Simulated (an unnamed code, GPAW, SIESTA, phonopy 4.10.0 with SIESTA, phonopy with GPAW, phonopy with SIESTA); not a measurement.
# LiH (Fm-3m): zone-centre modes from displaced atoms, part 2 of 3

Is this structure of LiH (Fm-3m) stable at the zone centre, and do the programs agree?

unnamed code; DFT PBE, scalar-relativistic, plane waves, PAW (first level; the others are named where they enter).

So far, highest optical zone-centre mode (no LO-TO term) (cm⁻¹): step 5 (reference phonons by linear response) 585.

The database entry behind the starting cell differs from later determinations by our own check (the deuteride, about 0.2 % short), so it need not match the best structure at ambient conditions.

### Step 6. Displaced cells, SIESTA PBE TZP

At the zone centre all cells move alike, so single atoms of the unit cell are moved, by 0.02 Å along the few directions that symmetry leaves unlike. Strictly confined atomic orbitals (TZP) keep the basis small; forces then carry an error of the basis and a ripple from the real-space grid.

This step: DFT PBE, numerical atomic orbitals (TZP), PseudoDojo norm-conserving pseudopotentials converted to PSML (SIESTA 5.4.2).

Input file forces.py:

```python
import os
import numpy as np
from ase.io import read, write
from ase.units import Rydberg
from ase.calculators.siesta import Siesta
from ase.calculators.siesta.parameters import Species
from glob import glob

def calculator(label):
    return Siesta(label='siesta', directory=label, command='mpirun -n 2 siesta < PREFIX.fdf > PREFIX.out', xc='PBE', basis_set='TZP',
                  energy_shift=0.01 * Rydberg, mesh_cutoff=800 * Rydberg, spin='non-polarized', pseudo_path=os.path.abspath('pseudo'), symlink_pseudos=True,
                  species=[Species(symbol=e, basis_set='TZP', pseudopotential=e + '.psml') for e in ['Li', 'H']],
                  fdf_arguments={'kgrid.MonkhorstPack': ['8 0 0 0.0', '0 8 0 0.0', '0 0 8 0.0'], 'SCF.DM.Tolerance': 1e-6, 'MaxSCFIterations': 200, 'SCF.MustConverge': True,
                                 'ElectronicTemperature': '0.01 eV', 'SCF.Mixer.Weight': 0.2, 'SCF.Mixer.History': 8, 'Diag.ParallelOverK': True, 'PAO.Polarization.NonPerturbative': True,
                                 'Grid.CellSampling': ['0.5 0.5 0.0', '0.5 0.0 0.5', '0.0 0.5 0.5']})

forces = []
for name in sorted(glob('POSCAR-*')):
    atoms = read(name, format='vasp')
    atoms.calc = calculator(name.replace('POSCAR', 'disp'))
    forces.append(atoms.get_forces())
    print(name, 'energy', round(atoms.get_potential_energy(), 6), 'eV  largest force', round(float(abs(forces[-1]).max()), 5), 'eV/A', flush=True)
np.save('forces.npy', np.array(forces))
```

Input file POSCAR:

```
Li H 
 1.0000000000000000
    -2.0034511003000000    0.0000000000000000    2.0034511003000000
     0.0000000000000000    2.0034511003000000    2.0034511003000000
    -2.0034511003000000    2.0034511003000000    0.0000000000000000
 Li  H  
   1   1
Direct
 -0.0000000000000000  0.0000000000000000 -0.0000000000000000
  0.5000000000000000  0.5000000000000000  0.5000000000000000
```

Input file displace.py:

```python
import phonopy
from phonopy.interface.calculator import read_crystal_structure, write_supercells_with_displacements

cell, info = read_crystal_structure('POSCAR', interface_mode='vasp')
ph = phonopy.Phonopy(cell, supercell_matrix=[1, 1, 1], primitive_matrix='P')
ph.generate_displacements(distance=0.02)
write_supercells_with_displacements('vasp', ph.supercell, ph.supercells_with_displacements)
ph.save('phonopy_disp.yaml')
print(len(ph.supercells_with_displacements), 'displaced supercells of', len(ph.supercell), 'atoms')
```

On the command line:

```sh
> python displace.py
> python forces.py
```

Output:

```text
POSCAR-001 energy -212.537963 eV  largest force 0.01587 eV/A
POSCAR-002 energy -212.537964 eV  largest force 0.01587 eV/A
```

Worked out from the results:

```yaml
net_force_left_over_by_displaced_cell: 9.00e-5, 1.00e-5 eV/Å
```

The largest force component is 0.016 eV/Å.

### Step 7. Force constants by phonopy, SIESTA PBE TZP

Forces over shifts give the constants, symmetry fills in the rest, and the drift of the forces is removed so that the acoustic modes vanish at Γ.

Input file phonons.py:

```python
import numpy as np
import phonopy

ph = phonopy.load('phonopy_disp.yaml', produce_fc=False, is_nac=False)
f = np.load('forces.npy')
ph.forces = f - f.mean(axis=1, keepdims=True)
ph.produce_force_constants()
ph.symmetrize_force_constants()
ph.run_qpoints([[0, 0, 0]])
print('THz', np.round(ph.qpoints.frequencies[0], 3))
ph.set_irreps([0, 0, 0], degeneracy_tolerance=0.05)
ph.show_irreps()
```

On the command line:

```sh
> python phonons.py
```

Output:

```text
THz [-0.    0.    0.   17.65 17.65 17.65]

-------------------------------
  Irreducible representations
-------------------------------
q-point: [0. 0. 0.]
Point group: m-3m
Point group at q-point: m-3m

Original rotation matrices:

     1         2         3         4         5         6
 --------  --------  --------  --------  --------  --------
  1  0  0  -1  0  0   1  1  1  -1 -1 -1   0  1  0   0 -1  0
  0  1  0   0 -1  0   0  0 -1   0  0  1   1  0  0  -1  0  0
  0  0  1   0  0 -1  -1  0  0   1  0  0  -1 -1 -1   1  1  1

     7         8         9        10        11        12
 --------  --------  --------  --------  --------  --------
  0  0 -1   0  0  1   0  0  1   0  0 -1  -1  0  0   1  0  0
  1  1  1  -1 -1 -1  -1 -1 -1   1  1  1   0 -1  0   0  1  0
  0 -1  0   0  1  0   1  0  0  -1  0  0   1  1  1  -1 -1 -1

    13        14        15        16        17        18
 --------  --------  --------  --------  --------  --------
 -1 -1 -1   1  1  1   0 -1  0   0  1  0   0  0  1   0  0 -1
  0  0  1   0  0 -1  -1  0  0   1  0  0   0  1  0   0 -1  0
  0  1  0   0 -1  0   0  0 -1   0  0  1  -1 -1 -1   1  1  1

    19        20        21        22        23        24
 --------  --------  --------  --------  --------  --------
 -1  0  0   1  0  0  -1 -1 -1   1  1  1   0 -1  0   0  1  0
  0  0 -1   0  0  1   1  0  0  -1  0  0   1  1  1  -1 -1 -1
  0 -1  0   0  1  0   0  0  1   0  0 -1  -1  0  0   1  0  0

    25        26        27        28        29        30
 --------  --------  --------  --------  --------  --------
  1  0  0  -1  0  0   1  1  1  -1 -1 -1   0  1  0   0 -1  0
 -1 -1 -1   1  1  1   0 -1  0   0  1  0   0  0  1   0  0 -1
  0  1  0   0 -1  0   0  0 -1   0  0  1   1  0  0  -1  0  0

    31        32        33        34        35        36
 --------  --------  --------  --------  --------  --------
  0  0 -1   0  0  1  -1 -1 -1   1  1  1   0 -1  0   0  1  0
[...]
37        38        39        40        41        42
 --------  --------  --------  --------  --------  --------
[...]
43        44        45        46        47        48
 --------  --------  --------  --------  --------  --------
[...]
Transformation matrix:

-0.500  0.000 -0.500
 0.000  0.500  0.500
 0.500  0.500  0.000

Rotation matrices after transformation matrix:

     E         i        C4        S4       C4^2       sgh
 --------  --------  --------  --------  --------  --------
[...]
C4        S4       C4^2       sgh       C2        sgd
 --------  --------  --------  --------  --------  --------
[...]
C4^2       sgh       C2        sgd       C3        S6
 --------  --------  --------  --------  --------  --------
[...]
C2        sgd       C3        S6        C4        S4
 --------  --------  --------  --------  --------  --------
[...]
C3        S6        C2        sgd       C3        S6
 --------  --------  --------  --------  --------  --------
[...]
C4        S4        C3        S6        C4        S4
 --------  --------  --------  --------  --------  --------
[...]
0  1  0   0 -1  0   0  0  1   0  0 -1   0  0  1   0  0 -1
  1  0  0  -1  0  0   1  0  0  -1  0  0   0 -1  0   0  1  0

    C3        S6        C2        sgd       C3        S6
 --------  --------  --------  --------  --------  --------
  0 -1  0   0  1  0  -1  0  0   1  0  0   0 -1  0   0  1  0
  0  0  1   0  0 -1   0  0  1   0  0 -1   0  0 -1   0  0  1
 -1  0  0   1  0  0   0  1  0   0 -1  0   1  0  0  -1  0  0

    C2        sgd       C3        S6        C4        S4
 --------  --------  --------  --------  --------  --------
 -1  0  0   1  0  0   0  1  0   0 -1  0   1  0  0  -1  0  0
  0  0 -1   0  0  1   0  0 -1   0  0  1   0  0 -1   0  0  1
  0 -1  0   0  1  0  -1  0  0   1  0  0   0  1  0   0 -1  0

Character table:

  1 (   0.000): T1u
    ( 3,   0.0) ( 3, 180.0) ( 1,   0.0) ( 1, 180.0) ( 1, 180.0) ( 1,   0.0)
    ( 1,   0.0) ( 1, 180.0) ( 1, 180.0) ( 1,   0.0) ( 1, 180.0) ( 1,   0.0)
    ( 1, 180.0) ( 1,   0.0) ( 1, 180.0) ( 1,   0.0) ( 0,   0.0) ( 0,   0.0)
    ( 1, 180.0) ( 1,   0.0) ( 0,   0.0) ( 0,   0.0) ( 1,   0.0) ( 1, 180.0)
    ( 0,   0.0) ( 0,   0.0) ( 1, 180.0) ( 1,   0.0) ( 0,   0.0) ( 0,   0.0)
    ( 1,   0.0) ( 1, 180.0) ( 0,   0.0) ( 0,   0.0) ( 1,   0.0) ( 1, 180.0)
    ( 0,   0.0) ( 0,   0.0) ( 1, 180.0) ( 1,   0.0) ( 0,   0.0) ( 0,   0.0)
    ( 1, 180.0) ( 1,   0.0) ( 0,   0.0) ( 0,   0.0) ( 1,   0.0) ( 1, 180.0)

  4 (  17.650): T1u
    ( 3,   0.0) ( 3, 180.0) ( 1,   0.0) ( 1, 180.0) ( 1, 180.0) ( 1,   0.0)
    ( 1,   0.0) ( 1, 180.0) ( 1, 180.0) ( 1,   0.0) ( 1, 180.0) ( 1,   0.0)
    ( 1, 180.0) ( 1,   0.0) ( 1, 180.0) ( 1,   0.0) ( 0,   0.0) ( 0,   0.0)
    ( 1, 180.0) ( 1,   0.0) ( 0,   0.0) ( 0,   0.0) ( 1,   0.0) ( 1, 180.0)
    ( 0,   0.0) ( 0,   0.0) ( 1, 180.0) ( 1,   0.0) ( 0,   0.0) ( 0,   0.0)
    ( 1,   0.0) ( 1, 180.0) ( 0,   0.0) ( 0,   0.0) ( 1,   0.0) ( 1, 180.0)
    ( 0,   0.0) ( 0,   0.0) ( 1, 180.0) ( 1,   0.0) ( 0,   0.0) ( 0,   0.0)
    ( 1, 180.0) ( 1,   0.0) ( 0,   0.0) ( 0,   0.0) ( 1,   0.0) ( 1, 180.0)
```

Worked out from the results:

| Item | Value |
| --- | --- |
| highest optical zone-centre mode (no LO-TO term) | 588.7 cm⁻¹ |
| lowest optical zone-centre mode | 588.7 cm⁻¹ |

No LO-TO term; unit eigenvectors of the mass-weighted matrix. Modes at Γ, with each element's share of the kinetic energy:

```csv
mode,frequency (cm⁻¹),symmetry,Li %,H %
1,0.0,T1u,87,13
2,0.0,T1u,87,13
3,0.0,T1u,87,13
4,588.7,T1u,13,87
5,588.7,T1u,13,87
6,588.7,T1u,13,87
```

The highest optical mode goes from 585 cm⁻¹ in the first level to 589 cm⁻¹ in the same cell.

### Step 8. The two compared: unnamed-code PBE and SIESTA PBE TZP

Both runs label their modes, so like is set beside like.

The SIESTA run has an energy shift of 0.01 Ry.

Numbers from this step:

| Quantity | Value |
| --- | --- |
| root-mean-square difference | 4.1 cm⁻¹ |
| largest difference | 4.1 cm⁻¹ |

Optical modes, paired by symmetry label. Frequencies side by side, by row:

```csv
q (reciprocal lattice),mode,unnamed-code PBE (cm⁻¹),SIESTA PBE TZP (cm⁻¹)
0 0 0,4,584.6,588.7
0 0 0,5,584.6,588.7
0 0 0,6,584.6,588.7
```

The largest difference on the solved modes is 4.1 cm⁻¹, 0.70 % of the first level's highest frequency, on a mode that goes from 585 to 589 cm⁻¹.

### Step 9. Forces on displaced atoms, SIESTA PBE DZP

Strictly confined atomic orbitals (DZP) keep the basis small; forces then carry an error of the basis and a ripple from the real-space grid.

This step: DFT PBE, numerical atomic orbitals (DZP), PseudoDojo norm-conserving pseudopotentials converted to PSML (SIESTA 5.4.2).

forces.py: that of step 6 with these lines changed.

```diff
@@ -9,5 +9,5 @@
 def calculator(label):
-    return Siesta(label='siesta', directory=label, command='mpirun -n 2 siesta < PREFIX.fdf > PREFIX.out', xc='PBE', basis_set='TZP',
-                  energy_shift=0.01 * Rydberg, mesh_cutoff=800 * Rydberg, spin='non-polarized', pseudo_path=os.path.abspath('pseudo'), symlink_pseudos=True,
-                  species=[Species(symbol=e, basis_set='TZP', pseudopotential=e + '.psml') for e in ['Li', 'H']],
+    return Siesta(label='siesta', directory=label, command='mpirun -n 2 siesta < PREFIX.fdf > PREFIX.out', xc='PBE', basis_set='DZP',
+                  energy_shift=0.002 * Rydberg, mesh_cutoff=800 * Rydberg, spin='non-polarized', pseudo_path=os.path.abspath('pseudo'), symlink_pseudos=True,
+                  species=[Species(symbol=e, basis_set='DZP', pseudopotential=e + '.psml') for e in ['Li', 'H']],
                   fdf_arguments={'kgrid.MonkhorstPack': ['8 0 0 0.0', '0 8 0 0.0', '0 0 8 0.0'], 'SCF.DM.Tolerance': 1e-6, 'MaxSCFIterations': 200, 'SCF.MustConverge': True,
```

POSCAR is that of step 6.

displace.py is that of step 6.

On the command line:

```sh
> python displace.py
> python forces.py
```

Output:

```text
POSCAR-001 energy -212.640052 eV  largest force 0.0162 eV/A
POSCAR-002 energy -212.640052 eV  largest force 0.01618 eV/A
```

Numbers from this step:

```
net force left over, by displaced cell : 4.00e-5, 3.00e-5 eV/Å
```

The largest force component is 0.016 eV/Å.

### Step 10. Force constants by phonopy, SIESTA PBE DZP

phonons.py is that of step 7.

On the command line:

```sh
> python phonons.py
```

Output:

```text
THz [ 0.     0.     0.    17.825 17.825 17.825]

-------------------------------
  Irreducible representations
-------------------------------
q-point: [0. 0. 0.]
Point group: m-3m
Point group at q-point: m-3m

Original rotation matrices:

     1         2         3         4         5         6
 --------  --------  --------  --------  --------  --------
  1  0  0  -1  0  0   1  1  1  -1 -1 -1   0  1  0   0 -1  0
  0  1  0   0 -1  0   0  0 -1   0  0  1   1  0  0  -1  0  0
  0  0  1   0  0 -1  -1  0  0   1  0  0  -1 -1 -1   1  1  1

     7         8         9        10        11        12
 --------  --------  --------  --------  --------  --------
  0  0 -1   0  0  1   0  0  1   0  0 -1  -1  0  0   1  0  0
  1  1  1  -1 -1 -1  -1 -1 -1   1  1  1   0 -1  0   0  1  0
  0 -1  0   0  1  0   1  0  0  -1  0  0   1  1  1  -1 -1 -1

    13        14        15        16        17        18
 --------  --------  --------  --------  --------  --------
 -1 -1 -1   1  1  1   0 -1  0   0  1  0   0  0  1   0  0 -1
  0  0  1   0  0 -1  -1  0  0   1  0  0   0  1  0   0 -1  0
  0  1  0   0 -1  0   0  0 -1   0  0  1  -1 -1 -1   1  1  1

    19        20        21        22        23        24
 --------  --------  --------  --------  --------  --------
 -1  0  0   1  0  0  -1 -1 -1   1  1  1   0 -1  0   0  1  0
  0  0 -1   0  0  1   1  0  0  -1  0  0   1  1  1  -1 -1 -1
  0 -1  0   0  1  0   0  0  1   0  0 -1  -1  0  0   1  0  0

    25        26        27        28        29        30
 --------  --------  --------  --------  --------  --------
  1  0  0  -1  0  0   1  1  1  -1 -1 -1   0  1  0   0 -1  0
 -1 -1 -1   1  1  1   0 -1  0   0  1  0   0  0  1   0  0 -1
  0  1  0   0 -1  0   0  0 -1   0  0  1   1  0  0  -1  0  0

    31        32        33        34        35        36
 --------  --------  --------  --------  --------  --------
  0  0 -1   0  0  1  -1 -1 -1   1  1  1   0 -1  0   0  1  0
[...]
37        38        39        40        41        42
 --------  --------  --------  --------  --------  --------
[...]
43        44        45        46        47        48
 --------  --------  --------  --------  --------  --------
[...]
Transformation matrix:

-0.500  0.000 -0.500
 0.000  0.500  0.500
 0.500  0.500  0.000

Rotation matrices after transformation matrix:

     E         i        C4        S4       C4^2       sgh
 --------  --------  --------  --------  --------  --------
[...]
C4        S4       C4^2       sgh       C2        sgd
 --------  --------  --------  --------  --------  --------
[...]
C4^2       sgh       C2        sgd       C3        S6
 --------  --------  --------  --------  --------  --------
[...]
C2        sgd       C3        S6        C4        S4
 --------  --------  --------  --------  --------  --------
[...]
C3        S6        C2        sgd       C3        S6
 --------  --------  --------  --------  --------  --------
[...]
C4        S4        C3        S6        C4        S4
 --------  --------  --------  --------  --------  --------
[...]
0  1  0   0 -1  0   0  0  1   0  0 -1   0  0  1   0  0 -1
  1  0  0  -1  0  0   1  0  0  -1  0  0   0 -1  0   0  1  0

    C3        S6        C2        sgd       C3        S6
 --------  --------  --------  --------  --------  --------
  0 -1  0   0  1  0  -1  0  0   1  0  0   0 -1  0   0  1  0
  0  0  1   0  0 -1   0  0  1   0  0 -1   0  0 -1   0  0  1
 -1  0  0   1  0  0   0  1  0   0 -1  0   1  0  0  -1  0  0

    C2        sgd       C3        S6        C4        S4
 --------  --------  --------  --------  --------  --------
 -1  0  0   1  0  0   0  1  0   0 -1  0   1  0  0  -1  0  0
  0  0 -1   0  0  1   0  0 -1   0  0  1   0  0 -1   0  0  1
  0 -1  0   0  1  0  -1  0  0   1  0  0   0  1  0   0 -1  0

Character table:

  1 (  -0.000): T1u
    ( 3,   0.0) ( 3, 180.0) ( 1,   0.0) ( 1, 180.0) ( 1, 180.0) ( 1,   0.0)
    ( 1,   0.0) ( 1, 180.0) ( 1, 180.0) ( 1,   0.0) ( 1, 180.0) ( 1,   0.0)
    ( 1, 180.0) ( 1,   0.0) ( 1, 180.0) ( 1,   0.0) ( 0,   0.0) ( 0,   0.0)
    ( 1, 180.0) ( 1,   0.0) ( 0,   0.0) ( 0,   0.0) ( 1,   0.0) ( 1, 180.0)
    ( 0,   0.0) ( 0,   0.0) ( 1, 180.0) ( 1,   0.0) ( 0,   0.0) ( 0,   0.0)
    ( 1,   0.0) ( 1, 180.0) ( 0,   0.0) ( 0,   0.0) ( 1,   0.0) ( 1, 180.0)
    ( 0,   0.0) ( 0,   0.0) ( 1, 180.0) ( 1,   0.0) ( 0,   0.0) ( 0,   0.0)
    ( 1, 180.0) ( 1,   0.0) ( 0,   0.0) ( 0,   0.0) ( 1,   0.0) ( 1, 180.0)

  4 (  17.825): T1u
    ( 3,   0.0) ( 3, 180.0) ( 1,   0.0) ( 1, 180.0) ( 1, 180.0) ( 1,   0.0)
    ( 1,   0.0) ( 1, 180.0) ( 1, 180.0) ( 1,   0.0) ( 1, 180.0) ( 1,   0.0)
    ( 1, 180.0) ( 1,   0.0) ( 1, 180.0) ( 1,   0.0) ( 0,   0.0) ( 0,   0.0)
    ( 1, 180.0) ( 1,   0.0) ( 0,   0.0) ( 0,   0.0) ( 1,   0.0) ( 1, 180.0)
    ( 0,   0.0) ( 0,   0.0) ( 1, 180.0) ( 1,   0.0) ( 0,   0.0) ( 0,   0.0)
    ( 1,   0.0) ( 1, 180.0) ( 0,   0.0) ( 0,   0.0) ( 1,   0.0) ( 1, 180.0)
    ( 0,   0.0) ( 0,   0.0) ( 1, 180.0) ( 1,   0.0) ( 0,   0.0) ( 0,   0.0)
    ( 1, 180.0) ( 1,   0.0) ( 0,   0.0) ( 0,   0.0) ( 1,   0.0) ( 1, 180.0)
```

Numbers from this step:

```yaml
highest_optical_zone_centre_mode_no_lo_to_term: 594.6 cm⁻¹
lowest_optical_zone_centre_mode: 594.6 cm⁻¹
```

No LO-TO term; unit eigenvectors of the mass-weighted matrix. The modes at Γ (shares of kinetic energy by element, %):

| mode | frequency (cm⁻¹) | symmetry | Li % | H % |
| --- | --- | --- | --- | --- |
| 1 | 0.0 | T1u | 87 | 13 |
| 2 | 0.0 | T1u | 87 | 13 |
| 3 | 0.0 | T1u | 87 | 13 |
| 4 | 594.6 | T1u | 13 | 87 |
| 5 | 594.6 | T1u | 13 | 87 |
| 6 | 594.6 | T1u | 13 | 87 |

The highest optical mode goes from 585 cm⁻¹ in the first level to 595 cm⁻¹ in the same cell.

### Step 11. Side by side: unnamed-code PBE and SIESTA PBE DZP

The SIESTA run has an energy shift of 0.002 Ry.

Worked out from the results:

| Property | Result |
| --- | --- |
| root-mean-square difference | 10 cm⁻¹ |
| largest difference | 10 cm⁻¹ |

Optical modes, paired by symmetry label. Frequencies side by side, by row:

| q (reciprocal lattice) | mode | unnamed-code PBE (cm⁻¹) | SIESTA PBE DZP (cm⁻¹) |
| --- | --- | --- | --- |
| 0 0 0 | 4 | 584.6 | 594.6 |
| 0 0 0 | 5 | 584.6 | 594.6 |
| 0 0 0 | 6 | 584.6 | 594.6 |

The largest difference on the solved modes is 10.0 cm⁻¹, 1.7 % of the first level's highest frequency, on a mode that goes from 585 to 595 cm⁻¹.

(Part 2 of 3 ends here.)

[Host names and launcher messages were left out of these logs when they were recorded.]

[Logs are printed without paths, hosts, clocks, repeated set-up lines and the standing remarks that a program may print on its own settings, such as how far it seeks lower states.]

[Hosts, paths, dates, database ids (printed as entryN), source tags and the programs' standing remarks are cut or masked in the printed files.]
